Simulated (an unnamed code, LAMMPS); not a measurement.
**Which site? F in place of O in 69In2O3-31Ga2O3 (mol %) with crystalline order left by the classical run (80 atoms)**

At which site of 69In2O3-31Ga2O3 (mol %) with crystalline order left by the classical run (80 atoms) does F in place of O cost least, and what about the site decides it?

Program: the unnamed code. Level of theory: Kohn-Sham DFT, LDA, PAW (set soft_2), plane waves. Results are calculated unless marked as measured.

## Step 1: The starting structure

The cell holds 80 atoms: 22 In, 10 Ga and 48 O. Its edges and angles: a = 10.110 Å, b = 10.110 Å, c = 10.110 Å, α = 90.0°, β = 90.0°, γ = 90.0°. 80 atoms (22 Sc, 10 Fe, 48 O) placed at random at 3.87 g/cm³, melted at 5000 K for 10 ps at fixed volume with the Morse and Coulomb pair potential with partial charges (Pedone, Malavasi, Menziani, Cormack and Segre, J. Phys. Chem. B 110, 11780 (2006)). Quenched from 5000 K to 300 K at 20 K/ps and fixed volume, held 10 ps at zero pressure, then minimised at fixed cell. Then Sc was replaced by In, Fe was replaced by Ga and the cell scaled by 1.027 (the potential has no terms for the new elements, so the cell is a start for a DFT relaxation).

What the set-up can't give: The quench rate of 20 K/ps is many orders above laboratory rates, so the cell is likely richer in defects and strain than a real sample. The starting topology of bonds comes from the classical model, and needn't be the one that DFT or experiment would give. Sampling is at Γ alone, for a cell whose shortest periodic width is 10 Å.

## Step 2: Single point at the start

The forces at the start show how far the geometry lies from a minimum of this functional.

input.yaml

```yaml
crystal:
  lattice:
    - [10.10958, 0.0, 0.0]
    - [0.0, 10.10958, 0.0]
    - [0.0, 0.0, 10.10958]
  atoms:
    - { symbol: In, position: [0.79733, 0.1936, 0.05553] }
    - { symbol: In, position: [0.55914, 0.47155, 0.56115] }
    - { symbol: In, position: [0.77513, 0.71724, 0.06109] }
    - { symbol: In, position: [0.59859, 0.40306, 0.21386] }
    - { symbol: In, position: [0.62189, 0.89966, 0.55342] }
    - { symbol: In, position: [0.28188, 0.94441, 0.39157] }
    - { symbol: In, position: [0.98797, 0.97995, 0.23404] }
    - { symbol: In, position: [0.54234, 0.98692, 0.21701] }
    - { symbol: In, position: [0.01141, 0.92466, 0.55557] }
    - { symbol: In, position: [0.49524, 0.69424, 0.23718] }
    - { symbol: In, position: [0.54818, 0.97534, 0.8943] }
    - { symbol: In, position: [0.78704, 0.20792, 0.39262] }
    - { symbol: In, position: [0.95657, 0.50575, 0.5584] }
    - { symbol: In, position: [0.27208, 0.93985, 0.04884] }
    - { symbol: In, position: [0.99985, 0.95954, 0.87433] }
    - { symbol: In, position: [0.29187, 0.46703, 0.0502] }
    - { symbol: In, position: [0.27644, 0.45036, 0.71522] }
    - { symbol: In, position: [0.77994, 0.70509, 0.7272] }
    - { symbol: In, position: [0.78332, 0.69432, 0.37574] }
    - { symbol: In, position: [0.28736, 0.96591, 0.72127] }
    - { symbol: In, position: [0.49376, 0.68351, 0.87056] }
    - { symbol: In, position: [0.79331, 0.20293, 0.70888] }
    - { symbol: Ga, position: [0.02536, 0.41716, 0.21415] }
    - { symbol: Ga, position: [0.81195, 0.45759, 0.91194] }
    - { symbol: Ga, position: [0.53029, 0.26481, 0.87093] }
    - { symbol: Ga, position: [0.11589, 0.25251, 0.89568] }
    - { symbol: Ga, position: [0.08294, 0.21659, 0.5358] }
    - { symbol: Ga, position: [0.4764, 0.17325, 0.53977] }
    - { symbol: Ga, position: [0.05106, 0.66912, 0.89342] }
    - { symbol: Ga, position: [0.28394, 0.46216, 0.40009] }
    - { symbol: Ga, position: [0.06527, 0.69845, 0.22946] }
    - { symbol: Ga, position: [0.28045, 0.21036, 0.22135] }
    - { symbol: O, position: [0.69079, 0.6069, 0.89637] }
    - { symbol: O, position: [0.13772, 0.29261, 0.70931] }
    - { symbol: O, position: [0.94983, 0.07481, 0.41149] }
    - { symbol: O, position: [0.6676, 0.10321, 0.5508] }
    - { symbol: O, position: [0.43854, 0.60961, 0.05646] }
    - { symbol: O, position: [0.82975, 0.82235, 0.55177] }
    - { symbol: O, position: [0.64251, 0.3474, 0.72502] }
    - { symbol: O, position: [0.10345, 0.83322, 0.37822] }
    - { symbol: O, position: [0.44649, 0.57122, 0.70726] }
    - { symbol: O, position: [0.41578, 0.10896, 0.35598] }
    - { symbol: O, position: [0.38249, 0.34056, 0.55305] }
    - { symbol: O, position: [0.3618, 0.34461, 0.89187] }
    - { symbol: O, position: [0.69001, 0.12237, 0.88241] }
    - { symbol: O, position: [0.45088, 0.11007, 0.74287] }
    - { symbol: O, position: [0.92729, 0.55823, 0.75903] }
    - { symbol: O, position: [0.43899, 0.08274, 0.05398] }
    - { symbol: O, position: [0.14655, 0.31244, 0.08116] }
    - { symbol: O, position: [0.93814, 0.55797, 0.05259] }
    - { symbol: O, position: [0.61562, 0.8556, 0.05818] }
    - { symbol: O, position: [0.41383, 0.91228, 0.55268] }
    - { symbol: O, position: [0.88652, 0.79798, 0.22004] }
    - { symbol: O, position: [0.8733, 0.3102, 0.22004] }
    - { symbol: O, position: [0.10599, 0.83583, 0.73186] }
    - { symbol: O, position: [0.94056, 0.04857, 0.04827] }
    - { symbol: O, position: [0.18827, 0.05241, 0.55037] }
    - { symbol: O, position: [0.9006, 0.30662, 0.54909] }
    - { symbol: O, position: [0.62486, 0.33868, 0.40842] }
    - { symbol: O, position: [0.37062, 0.85624, 0.22282] }
    - { symbol: O, position: [0.65834, 0.35088, 0.02147] }
    - { symbol: O, position: [0.95281, 0.56442, 0.35497] }
    - { symbol: O, position: [0.70154, 0.11086, 0.22481] }
    - { symbol: O, position: [0.37402, 0.85689, 0.88271] }
    - { symbol: O, position: [0.15594, 0.30451, 0.36479] }
    - { symbol: O, position: [0.11772, 0.79399, 0.05285] }
    - { symbol: O, position: [0.68141, 0.59568, 0.2153] }
    - { symbol: O, position: [0.18686, 0.54356, 0.88575] }
    - { symbol: O, position: [0.73836, 0.58241, 0.55284] }
    - { symbol: O, position: [0.39492, 0.36161, 0.20694] }
    - { symbol: O, position: [0.91062, 0.29421, 0.89519] }
    - { symbol: O, position: [0.18036, 0.06184, 0.8934] }
    - { symbol: O, position: [0.88506, 0.79058, 0.89329] }
    - { symbol: O, position: [0.18404, 0.04654, 0.21389] }
    - { symbol: O, position: [0.94128, 0.06015, 0.70443] }
    - { symbol: O, position: [0.44624, 0.57048, 0.39535] }
    - { symbol: O, position: [0.61702, 0.83268, 0.35572] }
    - { symbol: O, position: [0.16383, 0.522, 0.54737] }
    - { symbol: O, position: [0.61864, 0.83456, 0.75114] }
    - { symbol: O, position: [0.18632, 0.54798, 0.2226] }
kpoints:
  mp_grid: { grid: [1, 1, 1] }
hamiltonian:
  xc: lda
scf:
  occupations: { method: fermi_dirac, width: 0.025 }
output:
  forces: true
```

Started as:

```bash
dft run input.yaml --threads 4 --pin off --max-ram 8192MiB --backend cpu --events-out ev --progress --plain --runs-dir out
```

Numbers of over 12 decimals in the logs are rounded to 6 here.

The log of the run:

```text
Engine: dft, x86_64-unknown-linux-gnu
Pseudopotentials: kind: paw
Pseudopotential: In, paw, valence charge 13, recommended cutoff 420 eV (normal), In.paw
Pseudopotential: Ga, paw, valence charge 13, recommended cutoff 420 eV (normal), Ga.paw
Pseudopotential: O, paw, valence charge 6, recommended cutoff 420 eV (normal), O.paw
Functional definition: SPW92
  exchange = slater_x
  correlation = pw_c
Crystal: 80 atoms, lattice volume = 1033.236 Å³
Basis set: ecut = 420 eV, 20197 PW (Γ)
Bands: 432, of which v1, the nominal top of the filled ones, is band 352 counted from 1 (351 counted from 0)
Symmetry: 1 space group operations
Space group: P1 (ITA 1), of the structure as read, at distance tolerance 1.0e-4 Å
k-points: 1
Non-local potential: In, projectors of the file, l = 0: 2, l = 1: 2, l = 2: 2, l = 3: 2
Non-local potential: Ga, projectors of the file, l = 0: 2, l = 1: 2, l = 2: 3, l = 3: 1
Non-local potential: O, projectors of the file, l = 0: 2, l = 1: 2, l = 2: 1
PAW form: soft (Blöchl's): semilocal exchange-correlation on the pseudo side does not see the compensation charge
PAW frozen core: In, regenerated for the run's functional, and the local potential with it (the file was generated under x = pbe(κ = 0.804, μ = 0.219515), c = pbe(β = 0.066725))
PAW frozen core: Ga, regenerated for the run's functional, and the local potential with it (the file was generated under x = pbe(κ = 0.804, μ = 0.219515), c = pbe(β = 0.066725))
PAW frozen core: O, regenerated for the run's functional, and the local potential with it (the file was generated under x = pbe(κ = 0.804, μ = 0.219515), c = pbe(β = 0.066725))
PAW one-centre angular grid: In, 590 points (default); XC on 64 Gauss nodes
PAW one-centre angular grid: Ga, 590 points (default); XC on 64 Gauss nodes
PAW one-centre angular grid: O, 110 points (default); XC on 64 Gauss nodes
Initial density: superposition of atomic densities (neutral atoms: chi_scale 0, normalization atom), corrected by the library's trained network
Initial wavefunctions: pseudopotential atomic-orbital guess
Functional: x = slater, c = lda
SCF iter   1: F=—  HF=-183781.982170 eV  |F-HF|=—  |Δ(HF+E_count)|=         —  Δρ=1.87e-2  dr2=3.11e0  ethr=1.77e-3  ⟨swp⟩=6.0  Hψ=1594  notcnv=0
preconditioner: auto → Resta (q_TF=auto, 2.559 Å⁻¹)  ε∞=4.7  [insulator: Δε(μ)=0.503 eV  Ē_g=15.839 eV  σ=0.025 eV  W_gap=1.00  n_scr=256 (ndim 8)  ℏωp=30.7 eV  f_vac=0.054  D(μ)=0.01/eV (n_scr^D=0)  ε∞_Penn≈4.7]
SCF iter   2: F=—  HF=-183781.137448 eV  |F-HF|=—  |Δ(HF+E_count)|=   8.45e-1  Δρ=4.91e-3  dr2=1.13e-1  ethr=4.41e-4  ⟨swp⟩=2.0  Hψ=620  notcnv=0  defer=72
SCF iter   3: F=—  HF=-183781.101151 eV  |F-HF|=—  |Δ(HF+E_count)|=   3.63e-2  Δρ=2.00e-3  dr2=3.02e-2  ethr=1.60e-5  ⟨swp⟩=2.0  Hψ=685  notcnv=0  defer=48
automatic band count: iteration 3 solves 408 bands in place of 432: the levels show a gap, and the empty bands left out lie too high to hold charge; the band table lists the bands solved (type scf.n_extra_bands for more)
SCF iter   4: F=—  HF=-183781.093588 eV  |F-HF|=—  |Δ(HF+E_count)|=   7.56e-3  Δρ=9.31e-4  dr2=7.53e-3  ethr=4.29e-6  ⟨swp⟩=2.0  Hψ=674  notcnv=0  defer=48
SCF iter   5: F=—  HF=-183781.092231 eV  |F-HF|=—  |Δ(HF+E_count)|=   1.36e-3  Δρ=3.08e-4  dr2=9.12e-4  ethr=1.07e-6  ⟨swp⟩=2.0  Hψ=674  notcnv=0  defer=48
SCF iter   6: F=—  HF=-183781.092198 eV  |F-HF|=—  |Δ(HF+E_count)|=   3.28e-5  Δρ=1.13e-4  dr2=1.40e-4  ethr=1.30e-7  ⟨swp⟩=2.0  Hψ=673  notcnv=0  defer=48
SCF iter   7: F=—  HF=-183781.092110 eV  |F-HF|=—  |Δ(HF+E_count)|=   8.84e-5  Δρ=4.92e-5  dr2=3.15e-5  ethr=1.99e-8  ⟨swp⟩=2.0  Hψ=676  notcnv=0  defer=48
SCF iter   8: F=—  HF=-183781.093449 eV  |F-HF|=—  |Δ(HF+E_count)|=   1.34e-3  Δρ=2.42e-5  dr2=6.45e-6  ethr=4.48e-9  ⟨swp⟩=2.0  Hψ=717  notcnv=0  defer=48
SCF iter   9: F=—  HF=-183781.093448 eV  |F-HF|=—  |Δ(HF+E_count)|=   1.42e-6  Δρ=6.77e-6  dr2=4.78e-7  ethr=9.16e-10  ⟨swp⟩=2.0  Hψ=688  notcnv=0  defer=48
SCF iter  10: F=—  HF=-183781.093448 eV  |F-HF|=—  |Δ(HF+E_count)|=   3.76e-8  Δρ=3.41e-6  dr2=1.21e-7  ethr=1.42e-11  ⟨swp⟩=4.0  Hψ=1245  notcnv=0
SCF iter  11: F=—  HF=-183781.093448 eV  |F-HF|=—  |Δ(HF+E_count)|=   2.86e-8  Δρ=3.68e-6  dr2=1.26e-7  ethr=1.42e-11  ⟨swp⟩=4.0  Hψ=1245  notcnv=0
SCF iter  12: F=-183781.093448 eV  HF=-183781.093448 eV  |F-HF|=2.04e-10  |Δ(HF+E_count)|=   2.50e-8  Δρ=4.72e-7  dr2=2.75e-9  ethr=1.42e-11  ⟨swp⟩=2.0  Hψ=1468  notcnv=0
SCF 1 converged in 12 iterations: F = -183781.093448 eV  dr2 = 2.75e-9
  greatest PAW one-centre occupation: 0.997 electrons in one spin orbital (limit 2), on the Ga atom at site 30 (counted from 0), in its partial waves of l = 2
SCF converged after 12 iterations
Free energy (F): -183781.093448 eV
Harris-Foulkes:  -183781.093448 eV  (|F-HF|=2.04e-10)
Internal energy: -183781.093444 eV  (E = F + TS)
E sigma→0 (E₀):  -183781.093446 eV
Entropy (-TS):   -0.000004 eV (-0.000 meV/atom)
Fermi energy:    7.862962 eV
--- Per-component energies (eV) ---
  E_band       = -1039.204549
  E_kinetic    = 14864.825400
  E_local      = -59861.986894  (includes V_loc(G=0)·N_el)
  E_nonlocal   = 14964.724401
  E_hartree    = 24550.518951
  E_xc         = -8781.060851
  E_vxc        = -7188.386348  (∫ρ·V_xc dr)
  E_paw        = -114740.424957  (= ΣΔE_a)
  E_vpaw       = -12919.535680  (= ΣTr[D̂ρ^β])
  E_aug_tail   = 0.117021  (compensation charges beyond the density's cutoff)
  E_ewald      = -54806.003346
  E_core_change = 28.196831  (= ΣΔE_core)
  E_smearing   = -0.000004  (= −TS)
  E_closure    = -0.000000  (closes the sum)
  Σ components = -183781.093448   (vs F -183781.093448, Δ=0.00e0)
--- Forces (eV/Å), atoms counted from 1 ---
  atom   1  In     0.07050199    -0.46851361     0.28061920
  atom   2  In     0.21770919     0.08658893     0.12327819
  atom   3  In     0.19522459     0.24993714    -0.22299637
  atom   4  In     0.13766046    -0.35981549     0.26684506
  atom   5  In    -0.54632017     0.35363861    -0.14599836
  atom   6  In     0.50493569    -0.08414311     0.00843502
  atom   7  In    -0.24732671     0.47663432    -0.21644032
  atom   8  In     0.61766548     0.95183776    -0.30386816
  atom   9  In    -0.61731355    -0.31534168     0.37490623
  atom  10  In    -0.56922415    -0.08473261    -0.05958856
  atom  11  In     0.54216240     0.53183507     0.32347748
  atom  12  In    -0.20931727    -0.10319925    -0.65197821
  atom  13  In     0.42903993    -0.10776392    -0.09884776
  atom  14  In     0.20022161    -0.06734473     0.23218323
[...]
atom  79  O     -0.09242810    -0.43425655    -0.10768859
  atom  80  O     -1.32982869    -0.10820649     0.67599489
  max |Σ_I F_I| component: 5.38e-5 eV/Å
```

It took 17 s on 4 threads of Intel Xeon Platinum 8259CL at 2.50GHz (Skylake/Cascade Lake), shared host; peak memory 1.5 GiB.

In the SCF lines HF is the Harris–Foulkes energy and dr2 the Hartree energy of the density residual, in eV; the loop may stop once dr2 is under the threshold and the program's other checks hold. Hψ counts applications of the Hamiltonian.

The r.m.s. force at the start is 0.45 eV/Å.

## Step 3: Relaxation

The atoms are relaxed in the fixed cell, aiming at the force tolerance of the input.

input.yaml

```yaml
crystal:
  lattice:
    - [10.10958, 0.0, 0.0]
    - [0.0, 10.10958, 0.0]
    - [0.0, 0.0, 10.10958]
  atoms:
    [... the 80 atom lines of step 2 ...]
kpoints:
  mp_grid: { grid: [1, 1, 1] }
hamiltonian:
  xc: lda
scf:
  occupations: { method: fermi_dirac, width: 0.025 }
output:
  forces: true
relax:
  f_tol: 0.05
  max_steps: 120
```

The log of the run:

```text
[...]
Crystal: 80 atoms, lattice volume = 1033.236 Å³
Basis set: ecut = 420 eV, 20197 PW (Γ)
Bands: 432, of which v1, the nominal top of the filled ones, is band 352 counted from 1 (351 counted from 0)
Symmetry: 1 space group operations
[...]
k-points: 1
[...]
SCF iter   1: F=—  HF=-183781.982170 eV  |F-HF|=—  |Δ(HF+E_count)|=         —  Δρ=1.87e-2  dr2=3.11e0  ethr=1.77e-3  ⟨swp⟩=6.0  Hψ=1594  notcnv=0
[...]
SCF iter   6: F=—  HF=-183781.093464 eV  |F-HF|=—  |Δ(HF+E_count)|=   6.64e-5  Δρ=1.13e-4  dr2=1.40e-4  ethr=1.30e-7  ⟨swp⟩=2.0  Hψ=741  notcnv=0  defer=72
SCF iter   7: F=-183781.093439 eV  HF=-183781.093448 eV  |F-HF|=8.82e-6  |Δ(HF+E_count)|=   1.61e-5  Δρ=4.92e-5  dr2=3.15e-5  ethr=8.88e-9  ⟨swp⟩=2.0  Hψ=1457  notcnv=0
SCF 1 converged in 7 iterations: F = -183781.093439 eV  dr2 = 3.15e-5
[...]
relax step   1: F+E_penalty+E_count = -183781.09343927 eV  Δ(F+E_penalty+E_count) = +0.000e0 eV  max|allowed force component| = 1.330e0 eV/Å  Δτ_max = 0.0000 Å  (7 SCF iters, dr2 threshold 6.25e-5 eV, accepted)
[...]
relax step   2: F+E_penalty+E_count = -183782.94735411 eV  Δ(F+E_penalty+E_count) = -1.854e0 eV  max|allowed force component| = 8.329e-1 eV/Å  Δτ_max = 0.1684 Å  (7 SCF iters, dr2 threshold 1.00e-4 eV, accepted)
[...]
relax step   3: F+E_penalty+E_count = -183783.88674287 eV  Δ(F+E_penalty+E_count) = -9.394e-1 eV  max|allowed force component| = 5.067e-1 eV/Å  Δτ_max = 0.1038 Å  (7 SCF iters, dr2 threshold 4.34e-5 eV, accepted)
relax step   4: F+E_penalty+E_count = -183784.75967506 eV  Δ(F+E_penalty+E_count) = -8.729e-1 eV  max|allowed force component| = 4.883e-1 eV/Å  Δτ_max = 0.2000 Å  (7 SCF iters, dr2 threshold 9.50e-5 eV, accepted)
relax step   5: F+E_penalty+E_count = -183785.26157585 eV  Δ(F+E_penalty+E_count) = -5.019e-1 eV  max|allowed force component| = 2.434e-1 eV/Å  Δτ_max = 0.2000 Å  (7 SCF iters, dr2 threshold 8.82e-5 eV, accepted)
relax step   6: F+E_penalty+E_count = -183785.54667875 eV  Δ(F+E_penalty+E_count) = -2.851e-1 eV  max|allowed force component| = 1.838e-1 eV/Å  Δτ_max = 0.2000 Å  (8 SCF iters, dr2 threshold 1.47e-5 eV, accepted)
relax step   7: F+E_penalty+E_count = -183785.65961950 eV  Δ(F+E_penalty+E_count) = -1.129e-1 eV  max|allowed force component| = 4.661e-1 eV/Å  Δτ_max = 0.1959 Å  (9 SCF iters, dr2 threshold 8.39e-6 eV, accepted)
relax step   8: F+E_penalty+E_count = -183785.86135777 eV  Δ(F+E_penalty+E_count) = -2.017e-1 eV  max|allowed force component| = 1.898e-1 eV/Å  Δτ_max = 0.2000 Å  (7 SCF iters, dr2 threshold 1.00e-4 eV, accepted)
relax step   9: F+E_penalty+E_count = -183785.83761888 eV  Δ(F+E_penalty+E_count) = +2.374e-2 eV  max|allowed force component| = 3.844e-1 eV/Å  Δτ_max = 0.0528 Å  (7 SCF iters, dr2 threshold 5.97e-6 eV, rejected (line search))
relax step  10: F+E_penalty+E_count = -183785.89167085 eV  Δ(F+E_penalty+E_count) = -3.031e-2 eV  max|allowed force component| = 6.961e-2 eV/Å  Δτ_max = 0.0255 Å  (9 SCF iters, accepted)
relax step  11: F+E_penalty+E_count = -183785.90714143 eV  Δ(F+E_penalty+E_count) = -1.547e-2 eV  max|allowed force component| = 6.295e-2 eV/Å  Δτ_max = 0.0974 Å  (9 SCF iters, accepted)
relax step  12: F+E_penalty+E_count = -183785.91319171 eV  Δ(F+E_penalty+E_count) = -6.050e-3 eV  max|allowed force component| = 6.133e-2 eV/Å  Δτ_max = 0.0698 Å  (9 SCF iters, accepted)
relax step  13: F+E_penalty+E_count = -183785.91439369 eV  Δ(F+E_penalty+E_count) = -1.202e-3 eV  max|allowed force component| = 4.104e-2 eV/Å  Δτ_max = 0.0143 Å  (6 SCF iters, dr2 threshold 3.07e-6 eV, accepted)
[...]
relax step  14: F+E_penalty+E_count = -183785.91439426 eV  Δ(F+E_penalty+E_count) = -5.662e-7 eV  max|allowed force component| = 4.115e-2 eV/Å  Δτ_max = 0.0000 Å  (3 SCF iters, accepted)
SCF converged after 3 iterations
Free energy (F): -183785.914394 eV
[...]
Internal energy: -183785.914394 eV  (E = F + TS)
E sigma→0 (E₀):  -183785.914394 eV
Fermi energy:    7.976294 eV
[...]
Σ components = -183785.914394   (vs F -183785.914394, Δ=0.00e0)
--- Forces (eV/Å), atoms counted from 1 ---
  atom   1  In     0.00271682     0.00064305    -0.00772027
  atom   2  In    -0.00956371    -0.00504550     0.02426008
  atom   3  In    -0.01181397    -0.00575096    -0.02611681
  atom   4  In    -0.00300481    -0.01786671    -0.01228210
[...]
atom  80  O      0.00520745     0.02616796    -0.00392721
  max |Σ_I F_I| component: 9.66e-5 eV/Å
--- Relaxed structure (14 steps of the walk, 13 accepted, 0 SCFs on fresh bases) ---
  F+E_penalty+E_count = -183785.91439426 eV   max|allowed force component| = 4.115e-2 eV/Å
  atoms:
    - { symbol: In, position: [0.799762, 0.192686, 0.049189] }
    - { symbol: In, position: [0.555088, 0.470984, 0.547174] }
    - { symbol: In, position: [0.772889, 0.708797, 0.063438] }
    - { symbol: In, position: [0.605764, 0.384562, 0.204086] }
[...]
- { symbol: O, position: [0.154859, 0.533460, 0.230676] }
```

Wall time 2 min (4 threads); peak memory 1.5 GiB.

The relaxation converged after 14 steps, 4.82 eV below its start, with a largest force component of 0.041 eV/Å.

(Continued in part 2 of 2.)

[Logs are printed without paths, hosts, clocks, repeated set-up lines and the standing remarks that a program may print on its own settings, such as how far it seeks lower states.]

[Hosts, paths, dates, database ids (printed as entryN), source tags and the programs' standing remarks are cut or masked in the printed files.]
